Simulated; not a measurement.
# The complex V_Al-H4 in AlAs (F-43m) at charge 0

Wanted: the geometry of V_Al-H4 at charge 0 in AlAs (F-43m), and the states that it brings. We take a cell of 64 host atoms with 1 Al taken out and 4 H put in.

Method: plane-wave PAW DFT, LDA; relaxation and single points of a defect supercell.

Most raw output is cut from this account.

### Step 1. Set-up

The cell holds 67 atoms: 31 Al, 32 As and 4 H. Cell: a = 11.258 Å, b = 11.258 Å, c = 11.258 Å, α = 90.0°, β = 90.0°, γ = 90.0°. It derives from AlAs (space group F-43m). Nearest the centre at fractional (0.500, 0.500, 0.500): H67 at 0.92 Å, H65 at 0.92 Å, H64 at 0.92 Å, H66 at 0.92 Å, As31 at 2.44 Å, As53 at 2.44 Å, As8 at 2.44 Å, As46 at 2.44 Å.

Known beforehand: the electronic dielectric constant, 9.51, and the static one, 11.54, from a response run on this crystal (DFPT, PBEsol) at that run's own cell.

The cell's shortest repeat is 11.3 Å.

Spin is on, and the cell's moment is fixed at 1 μB.

### Step 2. Geometry, LDA

Each atom starts 0.05 Å or so off its site in a random direction: a symmetric start keeps its symmetry, and would miss off-centre moves and Jahn–Teller distortions. Forces are taken at the zone centre alone. The electron count is odd, so at least one spin is unpaired; this run locks the moment at 1 μB.

File q0_M1.relax_smeared/input.yaml:

```yaml
crystal:
  lattice:
    - [11.25805814, 0.0, 0.0]
    - [0.0, 0.0, -11.25805814]
    - [0.0, 11.25805814, 0.0]
  atoms:
    - { symbol: Al, position: [0.0, 0.0, 0.0] }
    - { symbol: Al, position: [0.0, 0.25, 0.25] }
    - { symbol: Al, position: [0.25, 0.0, 0.25] }
    - { symbol: Al, position: [0.25, 0.25, 0.0] }
    - { symbol: As, position: [0.125, 0.125, 0.375] }
    - { symbol: As, position: [0.125, 0.375, 0.125] }
    - { symbol: As, position: [0.375, 0.125, 0.125] }
    - { symbol: As, position: [0.375, 0.375, 0.375] }
    - { symbol: Al, position: [0.0, 0.0, 0.5] }
    - { symbol: Al, position: [0.0, 0.25, 0.75] }
    - { symbol: Al, position: [0.25, 0.0, 0.75] }
    - { symbol: Al, position: [0.25, 0.25, 0.5] }
    - { symbol: As, position: [0.125, 0.125, 0.875] }
    - { symbol: As, position: [0.125, 0.375, 0.625] }
    - { symbol: As, position: [0.375, 0.125, 0.625] }
    - { symbol: As, position: [0.375, 0.375, 0.875] }
    - { symbol: Al, position: [0.0, 0.5, 0.0] }
    - { symbol: Al, position: [0.0, 0.75, 0.25] }
    - { symbol: Al, position: [0.25, 0.5, 0.25] }
    - { symbol: Al, position: [0.25, 0.75, 0.0] }
    - { symbol: As, position: [0.125, 0.625, 0.375] }
    - { symbol: As, position: [0.125, 0.875, 0.125] }
    - { symbol: As, position: [0.375, 0.625, 0.125] }
    - { symbol: As, position: [0.375, 0.875, 0.375] }
    - { symbol: Al, position: [0.0, 0.5, 0.5] }
    - { symbol: Al, position: [0.0, 0.75, 0.75] }
    - { symbol: Al, position: [0.25, 0.5, 0.75] }
    - { symbol: Al, position: [0.25, 0.75, 0.5] }
    - { symbol: As, position: [0.125, 0.625, 0.875] }
    - { symbol: As, position: [0.125, 0.875, 0.625] }
    - { symbol: As, position: [0.375, 0.625, 0.625] }
    - { symbol: As, position: [0.375, 0.875, 0.875] }
    - { symbol: Al, position: [0.5, 0.0, 0.0] }
    - { symbol: Al, position: [0.5, 0.25, 0.25] }
    - { symbol: Al, position: [0.75, 0.0, 0.25] }
    - { symbol: Al, position: [0.75, 0.25, 0.0] }
    - { symbol: As, position: [0.625, 0.125, 0.375] }
    - { symbol: As, position: [0.625, 0.375, 0.125] }
    - { symbol: As, position: [0.875, 0.125, 0.125] }
    - { symbol: As, position: [0.875, 0.375, 0.375] }
    - { symbol: Al, position: [0.5, 0.0, 0.5] }
    - { symbol: Al, position: [0.5, 0.25, 0.75] }
    - { symbol: Al, position: [0.75, 0.0, 0.75] }
    - { symbol: Al, position: [0.75, 0.25, 0.5] }
    - { symbol: As, position: [0.625, 0.125, 0.875] }
    - { symbol: As, position: [0.625, 0.375, 0.625] }
    - { symbol: As, position: [0.875, 0.125, 0.625] }
    - { symbol: As, position: [0.875, 0.375, 0.875] }
    - { symbol: Al, position: [0.5, 0.5, 0.0] }
    - { symbol: Al, position: [0.5, 0.75, 0.25] }
    - { symbol: Al, position: [0.75, 0.5, 0.25] }
    - { symbol: Al, position: [0.75, 0.75, 0.0] }
    - { symbol: As, position: [0.625, 0.625, 0.375] }
    - { symbol: As, position: [0.625, 0.875, 0.125] }
    - { symbol: As, position: [0.875, 0.625, 0.125] }
    - { symbol: As, position: [0.875, 0.875, 0.375] }
    - { symbol: Al, position: [0.5, 0.75, 0.75] }
    - { symbol: Al, position: [0.75, 0.5, 0.75] }
    - { symbol: Al, position: [0.75, 0.75, 0.5] }
    - { symbol: As, position: [0.625, 0.625, 0.875] }
    - { symbol: As, position: [0.625, 0.875, 0.625] }
    - { symbol: As, position: [0.875, 0.625, 0.625] }
    - { symbol: As, position: [0.875, 0.875, 0.875] }
    - { symbol: H, position: [0.45284, 0.45284, 0.45284] }
    - { symbol: H, position: [0.45284, 0.54716, 0.54716] }
    - { symbol: H, position: [0.54716, 0.45284, 0.54716] }
    - { symbol: H, position: [0.54716, 0.54716, 0.45284] }
  host:
    repeats: [2, 2, 2]
    atoms:
      - { symbol: Al, position: [0.0, 0.0, 0.0] }
      - { symbol: Al, position: [0.0, 0.5, 0.5] }
      # ... 6 more atoms of the perfect host
basis:
  ecutwfc: 420
  xc_grid: 2
hamiltonian:
  xc: lda
kpoints:
  mp_grid: { grid: [1, 1, 1] }
magnetization:
  spin_polarized: true
  initial_magnetization: 1
  spin_locking: { lock_magnetization: hard }
scf:
  occupations: { method: fermi_dirac, width: 0.01 }
  max_iter: 80
output:
  forces: true
  charged_corrections:
    epsilon: 9.51
    static_epsilon: 11.54
    defect_position: [0.5, 0.5, 0.5]
relax:
  f_tol: 0.01
  max_steps: 80
  random_displacement: { amplitude: 0.05, seed: 497 }
checkpoint:
  write: "../q0_M1.relax_smeared.run"
  compress: false
  write_wavefunctions: true
  write_every: 100000
```

Started as:

```sh
$ dft run input.yaml --threads 4 --pin off --max-ram 14131MiB --backend cpu --events-out ev --progress --plain --runs-dir out
```

Elapsed: 2.5 min, on 4 threads of Arm Neoverse V2, shared host; peak memory 2.8 GiB; 9.7 min of CPU time.

Step by step:

| step | energy less that of the first step (eV) | largest force component (eV/Å) |
| --- | --- | --- |
| 1 | 0.0000 | 1.4209 |
| 2 | -1.1102 | 0.3392 |
| 3 | -1.3644 | 0.1929 |
| 4 | -1.3754 | 0.1018 |
| 5 | -1.3834 | 0.1264 |
| 6 | -1.3899 | 0.0223 |
| 7 | -1.3884 | 0.0412 |
| 8 | -1.3908 | 0.0125 |
| 9 | -1.3910 | 0.0059 |

Relaxation step 7 was tried and not accepted.

The atoms that moved most (Å, from the sites as typed, ahead of the random displacement, the mean shift of all atoms taken out):

```
atom      dx      dy      dz  length
 H64  -0.165  -0.164   0.164   0.284
 As8  -0.162  -0.163   0.162   0.281
 H65  -0.136   0.151  -0.151   0.253
 H66   0.151   0.150   0.137   0.253
 H67   0.150  -0.137  -0.150   0.252
As31  -0.138   0.146  -0.146   0.248
As46   0.146   0.146   0.138   0.248
As53   0.146  -0.138  -0.145   0.248
```

The largest force component ends at 0.0059 eV/Å, within the tolerance of 0.01 eV/Å. The energy fell by 1.39 eV, counted from the randomly displaced start.

Neighbours of the ideal centre at the end:

```
atom  distance (Å)
 H66         1.166
 H67         1.171
 H65         1.178
 H64         1.206
As46         2.679
As53         2.684
As31         2.691
 As8         2.721
```

Neighbours of the added atoms: H64: As8 1.51, H67 1.95, H65 1.95 Å; H65: As31 1.51, H67 1.91, H66 1.91 Å; H66: As46 1.51, H67 1.91, H65 1.91 Å; H67: As53 1.51, H65 1.91, H66 1.91 Å.

### Step 3. Single point on the relaxed structure

Defect states can disperse in a cell of this size, so the energy is taken again at a 2×2×2 shifted mesh, on the relaxed structure. This run also reports how far each state near the gap is spread, and the spin density at the nuclei.

The sampling is now a 2×2×2 shifted mesh.

File q0_M1.point/input.yaml:

```yaml
crystal:
  checkpoint: "../q0_M1.relax_smeared.run"
  host: checkpoint
basis:
  ecutwfc: 420
  xc_grid: 2
hamiltonian:
  xc: lda
kpoints:
  mp_grid: { grid: [2, 2, 2], shift: [0.5, 0.5, 0.5] }
magnetization:
  spin_polarized: true
  initial_magnetization: 1
  spin_locking: { lock_magnetization: hard }
scf:
  occupations: { method: fermi_dirac, width: 0.01 }
  max_iter: 80
output:
  forces: true
  eigenvalues: true
  charged_corrections:
    epsilon: 9.51
    static_epsilon: 11.54
    defect_position: [0.5, 0.5, 0.5]
  eigenstates: { localisation: true }
  populations: true
  efg: {}
  band_densities: [{ bands: [v1, v1] }, { bands: [c1, c1] }]
  write_density: true
  write_potential: true
  volumetric_format: npy
  elf: true
checkpoint:
  write: "../q0_M1.point.run"
  compress: false
  write_wavefunctions: false
  write_every: 100000
```

The job ended after 6.3 min (4 threads; peak memory 8.9 GiB).

Under LDA at a 2×2×2 shifted mesh the largest force component on this structure is 0.15 eV/Å, so it isn't at rest in these settings.

States next to the filling edge at the first k-point, on the run's own zero (eigenstates.tsv). The participation number counts the atoms that a state is spread over, of 67; bands count from 0.

```csv
spin,band,energy (eV),occupation,participation,largest share on,share
down,282,5.433,1.00,51.0,As56,0.04
down,283,5.676,1.00,43.9,As13,0.05
down,284,5.677,1.00,43.9,As22,0.05
down,285,5.707,1.00,45.0,As48,0.04
down,286,6.004,1.00,50.8,As5,0.03
down,287,6.004,1.00,50.8,As6,0.03
down,288,7.974,0.00,62.3,Al17,0.02
down,289,8.068,0.00,59.5,Al2,0.03
down,290,8.068,0.00,59.5,Al4,0.03
down,291,8.372,0.00,60.2,As8,0.04
down,292,8.582,0.00,56.5,As31,0.03
up,283,5.669,1.00,43.9,As13,0.05
up,284,5.669,1.00,43.9,As22,0.05
up,285,5.700,1.00,45.0,As48,0.04
up,286,5.996,1.00,50.8,As5,0.03
up,287,5.996,1.00,50.8,As6,0.03
up,288,7.927,1.00,62.0,Al17,0.02
up,289,8.052,0.00,59.5,Al2,0.03
up,290,8.052,0.00,59.5,Al4,0.03
up,291,8.352,0.00,59.3,As8,0.04
up,292,8.561,0.00,56.8,As31,0.03
up,293,8.663,0.00,56.5,Al49,0.03
```

Valence electrons by atom (Löwdin), nearest atoms first, with the excess over far atoms of the same element, which can also hold differences between inequivalent host sites (the log counts sites from 0):

| atom | distance from the centre (Å) | electrons | excess |
| --- | --- | --- | --- |
| H66 | 1.17 | 0.979 | - |
| H67 | 1.17 | 0.979 | - |
| H65 | 1.18 | 0.979 | - |
| H64 | 1.21 | 0.982 | - |
| As46 | 2.68 | 15.175 | -0.178 |
| As53 | 2.68 | 15.175 | -0.178 |
| As31 | 2.69 | 15.175 | -0.178 |
| As8 | 2.72 | 15.187 | -0.167 |

The atoms' spheres hold 0.19 of the 1 μB, none over 0.01 μB.

Isotropic hyperfine couplings from the contact spin densities (Fermi contact term with core polarisation, no dipolar part), the largest:

```
atom  isotope  distance from the centre (Å)  contact spin density (e/Å³)  A (MHz)
As63     75As                          7.31                        0.674     76.7
As24     75As                          4.69                        0.650     73.9
As16     75As                          4.68                        0.650     73.9
As40     75As                          4.67                        0.650     73.9
As56     75As                          6.15                        0.637     72.5
As32     75As                          6.16                        0.637     72.5
As48     75As                          6.15                        0.637     72.5
 As8     75As                          2.72                        0.561     63.8
 Al9     27Al                          7.95                        0.134     23.1
Al33     27Al                          7.95                        0.134     23.1
```

Electrostatic potential energy in the ac plane at fractional y = 0.500, through the centre, with atoms of Al within 0.45 Å of it. With pseudopotentials it is smooth inside the atoms' cores, unlike the true potential.

Ten even steps from '_' (-11 eV) to '@' (11 eV), each cell a mean:
```
--__::**%%@@@@@@@@@@@@@@%%++__..--__::**%%@@@@@@@@@@@@@@%%++__..
..--**%%%%@@@@@@@@@@@@@@%%##==::..--**%%%%@@@@@@@@@@@@@@%%##==::
##%%%%%%%%%%%%%%%%%%%%%%%%%%%%####%%%%%%%%%%%%%%%%%%%%%%%%%%%%##
@@@@@@@@%%##**++==**##%%%%@@@@@@@@@@@@@@%%%%##++==++##%%%%@@@@@@
@@@@@@@@%%++..______==##@@@@@@@@@@@@@@@@%%**::______--##%%@@@@@@
@@@@@@@@##--__==++__::##%%@@@@@@@@@@@@@@%%++__--++::__**%%@@@@@@
@@@@@@@@%%==__..::__--##@@@@@@@@@@@@@@@@%%++__..::__..**%%@@@@@@
@@@@@@@@%%##==::::==**%%@@@@@@@@@@@@@@@@%%##++::::--**%%%%@@@@@@
%%%%%%%%%%%%%%%%%%%%%%@@@@@@@@@@@@@@@@@@@@%%%%%%%%%%%%%%%%%%%%%%
++**##%%%%@@@@@@@@@@@@@@@@@@%%@@@@%%%%@@@@@@@@@@@@@@@@@@%%%%##++
____==##%%@@@@@@@@@@@@@@@@%%%%%%%%%%%%%%@@@@@@@@@@@@@@@@%%**::__
++....**%%@@@@@@@@@@@@@@@@@@%%%%%%%%%%@@@@@@@@@@@@@@@@@@%%==__--
--__::**%%@@@@@@@@@@@@@@@@%%%%%%%%%%%%@@@@@@@@@@@@@@@@@@%%++__..
..--**%%%%@@@@@@@@@@@@@@@@%%%%%%%%%%%%@@@@@@@@@@@@@@@@@@%%##==::
##%%%%%%%%%%@@@@@@@@@@@@@@@@@@@@@@@@@@@@@@@@@@@@@@@@@@%%%%%%%%##
@@@@@@@@%%%%##****##%%%%@@@@@@@@@@@@@@@@@@%%##****####%%%%@@@@@@
@@@@@@@@%%**::____..++%%@@@@@@@@@@@@@@@@%%##--______==##%%@@@@@@
@@@@@@@@##--__--==__::##@@@@@@@@@@@@@@@@%%++__::==..__**%%@@@@@@
@@@@@@@@##--__----__::##@@@@@@@@@@@@@@@@%%++__::--....**%%@@@@@@
@@@@@@@@%%**--..__::**%%%%@@@@@@@@@@@@@@%%##==....::++##%%@@@@@@
%%@@@@%%%%%%########%%%%%%%%@@%%%%@@@@%%%%%%%%######%%%%%%%%@@@@
++**##%%%%@@@@@@@@@@@@@@%%%%##++++**##%%%%@@@@@@@@@@@@@@%%%%##++
____==##%%@@@@@@@@@@@@@@%%**::______==##%%@@@@@@@@@@@@@@%%**::__
++....**%%@@@@@@@@@@@@@@%%==__--++....**%%@@@@@@@@@@@@@@%%==__--
```
Columns run along a (11.3 Å; values clipped at the 3rd and 97th percentile), rows up along c (11.3 Å). Atoms in or near the plane, at fractional coordinates: Al at (0.00, 0.00), Al at (0.24, 0.24), Al at (0.00, 0.50), Al at (0.24, 0.75), Al at (0.50, 0.00), Al at (0.75, 0.25), Al at (0.75, 0.75).

(Part 1 of 2 ends here.)

[Logs are printed without paths, hosts, clocks, repeated set-up lines and the standing remarks that a program may print on its own settings, such as how far it seeks lower states.]

[Hosts, paths, dates, database ids (printed as entryN), source tags and the programs' standing remarks are cut or masked in the printed files.]

[A defect's name tells the site on which it was built; relaxed atoms can leave that site.]

[For some hosts the program warned that the k-mesh of the response run may be too coarse for force constants and the static dielectric constant; such warnings are not shown here.]
